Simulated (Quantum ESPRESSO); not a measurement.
# Angle-resolved view of monolayer T-ZrS2, part 3 of 5

Wanted: the bands by layer, the work function or ionisation potential, and valence spectra of monolayer T-ZrS2.

Quantum ESPRESSO 7.5; DFT, PBEsol, plane waves, ultrasoft GBRV pseudopotentials, scalar-relativistic (the session's first sound run).

So far, gap on the k-mesh (eV): step 2 (relaxing the atoms) 1.03; step 3 (self-consistent run) 1.04.

## 5. Bands by layer

The bands are solved at chosen points on the fixed potential, and their plane-wave coefficients give each state's share by layer.

The input, bands.in:

```
&control
  calculation = 'bands'
  prefix = 'pes'
  outdir = './tmp'
  pseudo_dir = './pp'
  verbosity = 'high'
/
&system
  ibrav = 0
  nat = 3
  ntyp = 2
  ecutwfc = 40.0
  ecutrho = 200.0
  occupations = 'smearing'
  nbnd = 20
  smearing = 'fd'
  degauss = 0.00147
/
&electrons
  conv_thr = 1.8e-08
  mixing_beta = 0.3
  electron_maxstep = 120
  mixing_mode = 'local-TF'
  diago_full_acc = .true.
/
ATOMIC_SPECIES
S 32.0600 s_pbesol_v1.4.uspp.F.UPF
Zr 91.2240 zr_pbesol_v1.uspp.F.UPF
CELL_PARAMETERS angstrom
 3.629999010 0.000000000 0.000000000
 -1.814999510 3.143669900 0.000000000
 0.000000000 0.000000000 17.915638700
ATOMIC_POSITIONS crystal
S 0.333333330 0.666666670 0.580689330
Zr 0.000000000 0.000000000 0.500000000
S 0.666666670 0.333333330 0.419310670
K_POINTS crystal
48
 0.33333333 0.33333333 0.00000000 1
 0.31666667 0.31666667 0.00000000 1
 0.30000000 0.30000000 0.00000000 1
 0.28333333 0.28333333 0.00000000 1
 0.26666667 0.26666667 0.00000000 1
 0.25000000 0.25000000 0.00000000 1
 ! [... 40 more points ...]
 0.36666667 0.26666667 0.00000000 1
 0.35000000 0.30000000 0.00000000 1
```

On the command line:

```
$ OMP_NUM_THREADS=1 mpirun -n 4 pw.x -nk 4 -in bands.in > bands.out
```

What it wrote:

```text
[banner, memory and clock lines left out]
Program PWSCF v.7.5 starts

          URL

     Atomic positions and unit cell read from directory:
     ./tmp/pes.save/

     Message from routine setup:
     using ibrav=0 with symmetry is DISCOURAGED, use correct ibrav instead

     G-vector sticks info

     bravais-lattice index     =            0
     lattice parameter (alat)  =       6.8597  a.u.
     unit-cell volume          =    1379.6608 (a.u.)^3
     number of atoms/cell      =            3
     number of atomic types    =            2
     number of electrons       =        24.00
     number of Kohn-Sham states=           20
     kinetic-energy cutoff     =      40.0000  Ry
     charge density cutoff     =     200.0000  Ry
     Exchange-correlation= SLA  PW   PSX  PSC
                           (   1   4  10   8   0   0   0)

     celldm(1)=   6.859704  celldm(2)=   0.000000  celldm(3)=   0.000000
     celldm(4)=   0.000000  celldm(5)=   0.000000  celldm(6)=   0.000000

     crystal axes: (cart. coord. in units of alat)
               a(1) = (   1.000000   0.000000   0.000000 )
               a(2) = (  -0.500000   0.866025   0.000000 )
               a(3) = (   0.000000   0.000000   4.935439 )

     reciprocal axes: (cart. coord. in units 2 pi/alat)
               b(1) = (  1.000000  0.577351 -0.000000 )
               b(2) = (  0.000000  1.154701  0.000000 )
               b(3) = (  0.000000 -0.000000  0.202616 )

     PseudoPot. # 1 for S  read from file:
     ./pp/s_pbesol_v1.4.uspp.F.UPF
     Pseudo is Ultrasoft + core correction, Zval =  6.0
     Generated by new atomic code, or converted to UPF format
     Using radial grid of  907 points,  6 beta functions with:
                l(1) =   0
                l(2) =   0
                l(3) =   1
                l(4) =   1
                l(5) =   2
                l(6) =   2
     Q(r) pseudized with  8 coefficients,  rinner =    1.300   1.300   1.300
                                                       1.300   1.300

     PseudoPot. # 2 for Zr read from file:
     ./pp/zr_pbesol_v1.uspp.F.UPF
     Pseudo is Ultrasoft + core correction, Zval = 12.0
     Generated by new atomic code, or converted to UPF format
     Using radial grid of  887 points,  6 beta functions with:
                l(1) =   0
                l(2) =   0
                l(3) =   1
                l(4) =   1
                l(5) =   2
                l(6) =   2
     Q(r) pseudized with  6 coefficients,  rinner =    1.200   1.200   1.200
                                                       1.200   1.200

     atomic species   valence    mass     pseudopotential
     S                 6.00    32.06000     S ( 1.00)
     Zr               12.00    91.22400     Zr( 1.00)

     12 Sym. Ops., with inversion, found

                                    s                        frac. trans.

      isym =  1     identity

 cryst.   s( 1) = (     1          0          0      )
                  (     0          1          0      )
                  (     0          0          1      )

 cart.    s( 1) = (  1.0000000  0.0000000  0.0000000 )
                  (  0.0000000  1.0000000  0.0000000 )
                  (  0.0000000  0.0000000  1.0000000 )

      isym =  2     180 deg rotation - cart. axis [1,0,0]

 cryst.   s( 2) = (     1          0          0      )
                  (    -1         -1          0      )
                  (     0          0         -1      )

 cart.    s( 2) = (  1.0000000  0.0000000  0.0000000 )
                  (  0.0000000 -1.0000000  0.0000000 )
                  (  0.0000000  0.0000000 -1.0000000 )

      isym =  3     120 deg rotation - cryst. axis [0,0,1]

 cryst.   s( 3) = (     0          1          0      )
                  (    -1         -1          0      )
                  (     0          0          1      )

 cart.    s( 3) = ( -0.5000000 -0.8660258  0.0000000 )
                  (  0.8660250 -0.5000000  0.0000000 )
                  (  0.0000000  0.0000000  1.0000000 )

      isym =  4     120 deg rotation - cryst. axis [0,0,-1]

 cryst.   s( 4) = (    -1         -1          0      )
                  (     1          0          0      )
                  (     0          0          1      )

 cart.    s( 4) = ( -0.5000000  0.8660258  0.0000000 )
                  ( -0.8660250 -0.5000000  0.0000000 )
                  (  0.0000000  0.0000000  1.0000000 )

      isym =  5     180 deg rotation - cryst. axis [0,1,0]

 cryst.   s( 5) = (    -1         -1          0      )
[...]
cart.    s( 5) = ( -0.5000000 -0.8660258  0.0000000 )
[...]
isym =  6     180 deg rotation - cryst. axis [1,1,0]

 cryst.   s( 6) = (     0          1          0      )
[...]
cart.    s( 6) = ( -0.5000000  0.8660258  0.0000000 )
[...]
isym =  7     inversion

 cryst.   s( 7) = (    -1          0          0      )
[...]
cart.    s( 7) = ( -1.0000000 -0.0000000  0.0000000 )
[...]
isym =  8     inv. 180 deg rotation - cart. axis [1,0,0]

 cryst.   s( 8) = (    -1          0          0      )
[...]
cart.    s( 8) = ( -1.0000000 -0.0000000  0.0000000 )
[...]
isym =  9     inv. 120 deg rotation - cryst. axis [0,0,1]

 cryst.   s( 9) = (     0         -1          0      )
[...]
cart.    s( 9) = (  0.5000000  0.8660258  0.0000000 )
[...]
isym = 10     inv. 120 deg rotation - cryst. axis [0,0,-1]

 cryst.   s(10) = (     1          1          0      )
[...]
cart.    s(10) = (  0.5000000 -0.8660258  0.0000000 )
[...]
isym = 11     inv. 180 deg rotation - cryst. axis [0,1,0]

 cryst.   s(11) = (     1          1          0      )
                  (     0         -1          0      )
                  (     0          0          1      )

 cart.    s(11) = (  0.5000000  0.8660258  0.0000000 )
                  (  0.8660250 -0.5000000  0.0000000 )
                  (  0.0000000  0.0000000  1.0000000 )

      isym = 12     inv. 180 deg rotation - cryst. axis [1,1,0]

 cryst.   s(12) = (     0         -1          0      )
                  (    -1          0          0      )
                  (     0          0          1      )

 cart.    s(12) = (  0.5000000 -0.8660258  0.0000000 )
                  ( -0.8660250 -0.5000000  0.0000000 )
                  (  0.0000000  0.0000000  1.0000000 )

   Cartesian axes

     site n.     atom                  positions (alat units)
         1        S      tau(   1) = (  -0.0000000   0.5773500   2.8659568  )
[...]
k(    7) = (   0.2333333   0.4041454   0.0000000), wk =   0.0416667
        k(    8) = (   0.2166667   0.3752779   0.0000000), wk =   0.0416667
        k(    9) = (   0.2000000   0.3464103   0.0000000), wk =   0.0416667
        k(   10) = (   0.1833333   0.3175428   0.0000000), wk =   0.0416667
        k(   11) = (   0.1666667   0.2886753   0.0000000), wk =   0.0416667
        k(   12) = (   0.1500000   0.2598077   0.0000000), wk =   0.0416667
        k(   13) = (   0.1333333   0.2309402   0.0000000), wk =   0.0416667
        k(   14) = (   0.1166667   0.2020727   0.0000000), wk =   0.0416667
        k(   15) = (   0.1000000   0.1732052   0.0000000), wk =   0.0416667
        k(   16) = (   0.0833333   0.1443376   0.0000000), wk =   0.0416667
[...]
cryst. coord.
[...]
k(   41) = (   0.4666667   0.0666667   0.0000000), wk =   0.0416667
        k(   42) = (   0.4500000   0.1000000   0.0000000), wk =   0.0416667
        k(   43) = (   0.4333333   0.1333333   0.0000000), wk =   0.0416667
        k(   44) = (   0.4166667   0.1666667   0.0000000), wk =   0.0416667
        k(   45) = (   0.4000000   0.2000000   0.0000000), wk =   0.0416667
        k(   46) = (   0.3833333   0.2333333   0.0000000), wk =   0.0416667
        k(   47) = (   0.3666667   0.2666667   0.0000000), wk =   0.0416667
        k(   48) = (   0.3500000   0.3000000   0.0000000), wk =   0.0416667

     Dense  grid:    65961 G-vectors     FFT dimensions: (  32,  32, 160)

     Smooth grid:    47111 G-vectors     FFT dimensions: (  27,  27, 144)

     Dynamical RAM for                 wfc:       1.80 MB

     Dynamical RAM for     wfc (w. buffer):       1.80 MB

     Dynamical RAM for           str. fact:       2.01 MB

     Dynamical RAM for           local pot:       0.00 MB

     Dynamical RAM for          nlocal pot:       4.86 MB

     Dynamical RAM for                qrad:       2.27 MB

     Dynamical RAM for          rho,v,vnew:       6.77 MB

     Dynamical RAM for           G-vectors:       4.13 MB

     Dynamical RAM for          h,s,v(r/c):       0.07 MB

     Dynamical RAM for          <psi|beta>:       0.02 MB

     Dynamical RAM for                 psi:       3.60 MB

     Dynamical RAM for                hpsi:       3.60 MB

     Dynamical RAM for                spsi:       3.60 MB

     Dynamical RAM for      wfcinit/wfcrot:       3.61 MB

     Dynamical RAM for           addusdens:      48.06 MB

     The potential is recalculated from file :
     ./tmp/pes.save/charge-density

     negative rho (up, down):  6.305E-02 0.000E+00
     Starting wfcs are   21 randomized atomic wfcs

     Band Structure Calculation
     Davidson diagonalization with overlap

     Computing kpt #:     1  of    12 on this pool

     Computing kpt #:     2  of    12 on this pool

     Computing kpt #:     3  of    12 on this pool

     Computing kpt #:     4  of    12 on this pool

     Computing kpt #:     5  of    12 on this pool

     Computing kpt #:     6  of    12 on this pool

     Computing kpt #:     7  of    12 on this pool

     Computing kpt #:     8  of    12 on this pool

     Computing kpt #:     9  of    12 on this pool

     Computing kpt #:    10  of    12 on this pool

     Computing kpt #:    11  of    12 on this pool

     Computing kpt #:    12  of    12 on this pool

     ethr =  7.50E-11,  avg # of iterations = 62.3

     End of band structure calculation

          k = 0.3333 0.5774 0.0000 (  5889 PWs)   bands (ev):

   -50.6209 -28.8013 -28.8013 -28.6897 -13.2303 -13.2303  -5.3166  -5.3166
    -5.1574  -3.8341  -3.8341  -3.5728   0.4432   1.2367   1.2367   3.4694
     3.4694   6.6760   7.0945   7.1581

          k = 0.3167 0.5485 0.0000 (  5887 PWs)   bands (ev):

   -50.6210 -28.8158 -28.7852 -28.6900 -13.2600 -13.2061  -5.4148  -5.3136
    -5.0393  -3.8829  -3.8280  -3.5330   0.4277   1.1600   1.3245   3.2977
     3.6607   6.6627   6.8756   7.0234

          k = 0.3000 0.5196 0.0000 (  5897 PWs)   bands (ev):

   -50.6213 -28.8271 -28.7689 -28.6908 -13.2869 -13.1969  -5.5274  -5.3033
    -4.8711  -3.9588  -3.8450  -3.4450   0.3972   1.0760   1.4233   3.1493
     3.8598   6.6211   6.6412   6.8499

          k = 0.2833 0.4907 0.0000 (  5887 PWs)   bands (ev):

   -50.6218 -28.8347 -28.7526 -28.6923 -13.3101 -13.2051  -5.6017  -5.2909
    -4.7081  -4.0253  -3.8868  -3.3360   0.3643   0.9875   1.5119   3.0303
     4.0394   6.4287   6.5257   6.7149

          k = 0.2667 0.4619 0.0000 (  5923 PWs)   bands (ev):

   -50.6226 -28.8381 -28.7366 -28.6943 -13.3290 -13.2321  -5.6316  -5.2818
    -4.5617  -4.0653  -3.9505  -3.2148   0.3307   0.8966   1.5830   2.9383
     4.1644   6.2575   6.3765   6.6498

          k = 0.2500 0.4330 0.0000 (  5925 PWs)   bands (ev):

   -50.6237 -28.8371 -28.7216 -28.6964 -13.3432 -13.2783  -5.6160  -5.2804
    -4.4457  -4.0692  -4.0251  -3.0853   0.2938   0.8050   1.6399   2.8622
     4.1976   6.1455   6.2177   6.6188

          k = 0.2333 0.4041 0.0000 (  5911 PWs)   bands (ev):

   -50.6250 -28.8317 -28.7103 -28.6961 -13.3524 -13.3426  -5.5564  -5.2874
    -4.3906  -4.0801  -4.0329  -2.9511   0.2520   0.7144   1.6880   2.7901
     4.1203   6.0434   6.0831   6.6154

          k = 0.2167 0.3753 0.0000 (  5913 PWs)   bands (ev):

   -50.6265 -28.8218 -28.7094 -28.6869 -13.4232 -13.3568  -5.4567  -5.2997
    -4.4324  -4.0759  -3.9577  -2.8164   0.2079   0.6264   1.7257   2.7200
     3.9489   5.8378   6.0189   6.6100

          k = 0.2000 0.3464 0.0000 (  5911 PWs)   bands (ev):

[...]
3.7191   5.6084   5.9006   6.4850

          k = 0.1833 0.3175 0.0000 (  5917 PWs)   bands (ev):

[...]
3.4656   5.3715   5.7243   6.2832

          k = 0.1667 0.2887 0.0000 (  5893 PWs)   bands (ev):

[...]
3.2162   5.1383   5.5163   6.0610

          k = 0.1500 0.2598 0.0000 (  5883 PWs)   bands (ev):

[...]
2.9939   4.9149   5.3001   5.8343

          k = 0.1333 0.2309 0.0000 (  5871 PWs)   bands (ev):

[...]
2.8325   4.7033   5.0892   5.6085

          k = 0.1167 0.2021 0.0000 (  5859 PWs)   bands (ev):

[...]
2.9357   4.5035   4.8905   5.3864

          k = 0.1000 0.1732 0.0000 (  5845 PWs)   bands (ev):

[...]
3.0403   4.3143   4.7077   5.1721

          k = 0.0833 0.1443 0.0000 (  5845 PWs)   bands (ev):

[...]
3.1385   4.1344   4.5426   4.9736

[...]
k = 0.4667 0.3464 0.0000 (  5902 PWs)   bands (ev):

[...]
4.5563   4.5734   5.3792   6.7106

          k = 0.4500 0.3753 0.0000 (  5893 PWs)   bands (ev):

[...]
4.5145   4.7967   5.5355   6.9068

          k = 0.4333 0.4041 0.0000 (  5901 PWs)   bands (ev):

[...]
4.4292   5.0741   5.7408   7.1419

          k = 0.4167 0.4330 0.0000 (  5899 PWs)   bands (ev):

[...]
4.3169   5.3810   5.9786   7.1608

          k = 0.4000 0.4619 0.0000 (  5883 PWs)   bands (ev):

   -50.6219 -28.8579 -28.7269 -28.6926 -13.4113 -13.1048  -5.9105  -5.1973
    -4.3716  -4.0593  -3.9138  -3.2855   0.0226   1.3914   1.4093   3.1367
     4.1786   5.7112   6.2242   7.1253

          k = 0.3833 0.4907 0.0000 (  5901 PWs)   bands (ev):

   -50.6215 -28.8454 -28.7462 -28.6915 -13.3605 -13.1350  -5.7611  -5.2494
    -4.5813  -3.9868  -3.9217  -3.3608   0.1941   1.2865   1.3879   3.1334
     4.0176   6.0588   6.4409   7.1285

          k = 0.3667 0.5196 0.0000 (  5891 PWs)   bands (ev):

   -50.6212 -28.8316 -28.7657 -28.6906 -13.3111 -13.1667  -5.5995  -5.2864
    -4.8121  -3.9158  -3.8921  -3.4482   0.3324   1.2118   1.3533   3.1914
     3.8400   6.4174   6.5886   7.1695

          k = 0.3500 0.5485 0.0000 (  5899 PWs)   bands (ev):

   -50.6210 -28.8169 -28.7843 -28.6899 -13.2665 -13.1989  -5.4333  -5.3084
    -5.0254  -3.8582  -3.8545  -3.5321   0.4180   1.1920   1.3024   3.3073
     3.6539   6.6584   6.7784   7.2028

     XML data file, pseudopotentials, collected wavefunctions

                                        0.00s GPU  (     790 calls)
```

The job ended after 60 s (4 MPI ranks of Intel Xeon at 2.50GHz (Skylake/Cascade Lake), shared host; 3.9 min of CPU time).

A(k,E), total over k along the path and E. Zero: valence-band maximum.

Ten even steps from '_' (0.0 eV⁻¹) to '@' (4.3 eV⁻¹), each cell a mean:
```
____::------==##**====______--------==______________________
____________________________________________________________
..::----====--::____________________::--++**########**==::..
##====..______..==--..______..--====++==::..________..--++##
--==--==++====--..__::--==--::::--::____________________::--
______..::----==++####**--++##++..__________________::--____
______________________..--::__..::----------::..----..______
__________________________________________......____________
______________________::**::________________________________
__________..------++##**::++##**==--::______________________
______--==--__..--**==------====----==##%%**====--..________
====--..__..------..__________..::________..----==##==--====
######%%##**====________________..--____..........--##%%####
__..--======----======**%%**====--++**##****%%@@%%++----::__
%%**======++##**====--..__..::====++======----::----==--**%%
--======--....__::------::--------------::____________--==--
________________________________________..--------==--..____
____________________________________________________________
____________________________________________________________
____________________________________________________________
____________________________________________________________
____________________________________________________________
```
Columns: k along the path (Å⁻¹) from 0 to 2.73; rows upwards: E (eV) from -7.26 to 4.91.

A(k,E), top over k along the path and E. Zero: valence-band maximum.

Ten even steps from '0' (0.00 eV⁻¹) to '9' (1.22 eV⁻¹), each cell a mean:
```
001232365440003333300000000000
000000000000000000000000000000
000001110000000000122100011110
322100003210001233210000000123
111233320023432121000000000011
000012223432123210000000001100
000000000000100012222211220000
000000000000000000000011000000
000000000003830000000000000000
000001444698379754300000000000
000454114753335534599754410000
554101443100000130000133475455
777887440000000014001111137876
013444343335653335776679853320
863345664321002344445432334358
344431101232223232232000000332
000000000000000000001333233100
000000000000000000000000000000
000000000000000000000000000000
000000000000000000000000000000
000000000000000000000000000000
000000000000000000000000000000
```
Columns: k along the path (Å⁻¹) from 0 to 2.73; rows upwards: E (eV) from -7.26 to 4.91.

A(k,E), middle over k along the path and E. Zero: valence-band maximum.

Ten even steps from '0' (0.00 eV⁻¹) to '9' (2.25 eV⁻¹), each cell a mean:
```
001222254320002222300000000000
000000000000000000000001000000
135555320000000000135799997531
743100012210000124553100001357
333343321011211232000000000023
000113335776456410000000001200
000000000001320022222111210000
000000000000000000000000000000
000000000000000000000000000000
000000001111001111000000000000
000010001111111101122111000000
010000110000000000000011121110
333322110000000001000000012333
001122112224543222233233321100
221222443320001233211100001112
111110001232222222221000000111
000000000000000000000111111000
000000000000000000000000000000
000000000000000000000000000000
000000000000000000000000000000
000000000000000000000000000000
000000000000000000000000000000
```
Columns: k along the path (Å⁻¹) from 0 to 2.73; rows upwards: E (eV) from -7.26 to 4.91.

Peaks of A(k,E) at the labelled points: for each region the eleven nearest the zero at most, each over 6 % of that point's highest, and the highest may be left out; weight and spread sum the levels within three half widths or 0.3 eV, so near peaks share levels. Peaks of the spectral function, the first 40 of 62 rows:

```tsv
point	weight on	E (eV)	A (1/eV)	weight near the peak	rms spread of levels (eV)
K	total	-3.36	12.96	3	0.075
K	total	-3.22	7.44	3	0.075
K	total	-1.88	12.76	3	0.123
K	total	-1.62	6.737	3	0.123
K	total	2.4	6.197	1	0
K	total	3.18	12.69	2	0
K	top	-3.36	3.47	0.84	0.077
K	top	-3.22	2.238	0.84	0.077
K	top	-1.88	3.462	0.914	0.129
K	top	-1.62	2.481	0.914	0.129
K	top	2.4	0.552	0.088	0
K	top	3.18	1.703	0.268	0
K	middle	-3.36	2.305	0.492	0.07
K	middle	-3.22	1.042	0.492	0.07
K	middle	-1.88	3.513	0.611	0.073
K	middle	-1.62	0.448	0.611	0.073
K	middle	2.4	3.168	0.511	0
K	middle	3.18	6.64	1.047	0
Γ	total	-3.88	6.216	1	0
Γ	total	-2.7	12.73	2	0
Γ	total	-0.92	6.423	1	0
Γ	total	0	12.75	2	0
Γ	total	1.62	12.47	2	0
Γ	total	2.56	6.225	1	0
Γ	top	-3.88	1.537	0.247	0
Γ	top	-2.7	2.87	0.451	0
Γ	top	-0.92	1.937	0.301	0
Γ	top	0	5.037	0.791	0
Γ	top	1.62	1.309	0.209	0
Γ	top	2.56	1.704	0.275	0
Γ	middle	-3.88	2.526	0.407	0
Γ	middle	-2.7	4.598	0.723	0
Γ	middle	-0.92	1.292	0.201	0
Γ	middle	0	0.824	0.128	0
Γ	middle	1.62	7.109	1.143	0
Γ	middle	2.56	1.488	0.237	0
M	total	-4.42	6.383	1	0
M	total	-2.84	6.555	1	0
M	total	-2.48	7.365	2	0.064
M	total	-2.36	7.326	2	0.064
```

States with weight above 0.08 nearest the zero at K of the zone, within the window kept, -4.4 to 4.9 eV (levels that the program groups as degenerate share a row):

```tsv
E (eV)	weight, total	weight, top	weight, middle
-3.37	2.00	0.53	0.36
-3.21	1.00	0.31	0.13
-1.89	2.00	0.54	0.56
-1.63	1.00	0.38	0.05
2.39	1.00	0.09	0.51
3.18	2.00	0.27	1.05
```

States with weight above 0.08 nearest the zero at Γ of the zone, within the window kept, -4.4 to 4.9 eV (levels that the program groups as degenerate share a row):

```tsv
E (eV)	weight, total	weight, top	weight, middle
-3.89	1.00	0.25	0.41
-2.70	2.00	0.45	0.72
-0.92	1.00	0.30	0.20
0.00	2.00	0.79	0.13
1.63	2.00	0.21	1.14
2.57	1.00	0.28	0.24
```

States with weight above 0.08 nearest the zero at M of the zone, within the window kept, -4.4 to 4.9 eV (levels that the program groups as degenerate share a row):

```tsv
E (eV)	weight, total	weight, top	weight, middle
-4.42	1.00	0.25	0.23
-2.84	1.00	0.33	0.13
-2.49	1.00	0.25	0.17
-2.36	1.00	0.27	0.28
-1.22	1.00	0.30	0.20
-0.95	1.00	0.33	0.10
1.04	1.00	0.21	0.29
3.46	1.00	0.02	0.80
3.79	1.00	0.05	0.64
```

[end of part 3 of 5]

[Logs are printed without paths, hosts, clocks, repeated set-up lines and the standing remarks that a program may print on its own settings, such as how far it seeks lower states.]

[Hosts, paths, dates, database ids (printed as entryN), source tags and the programs' standing remarks are cut or masked in the printed files.]

[Maps of the electrostatic potential energy from the unnamed code leave out the sawtooth potential of an applied field or a dipole correction, so their vacuum need not be flat; work functions include it.]
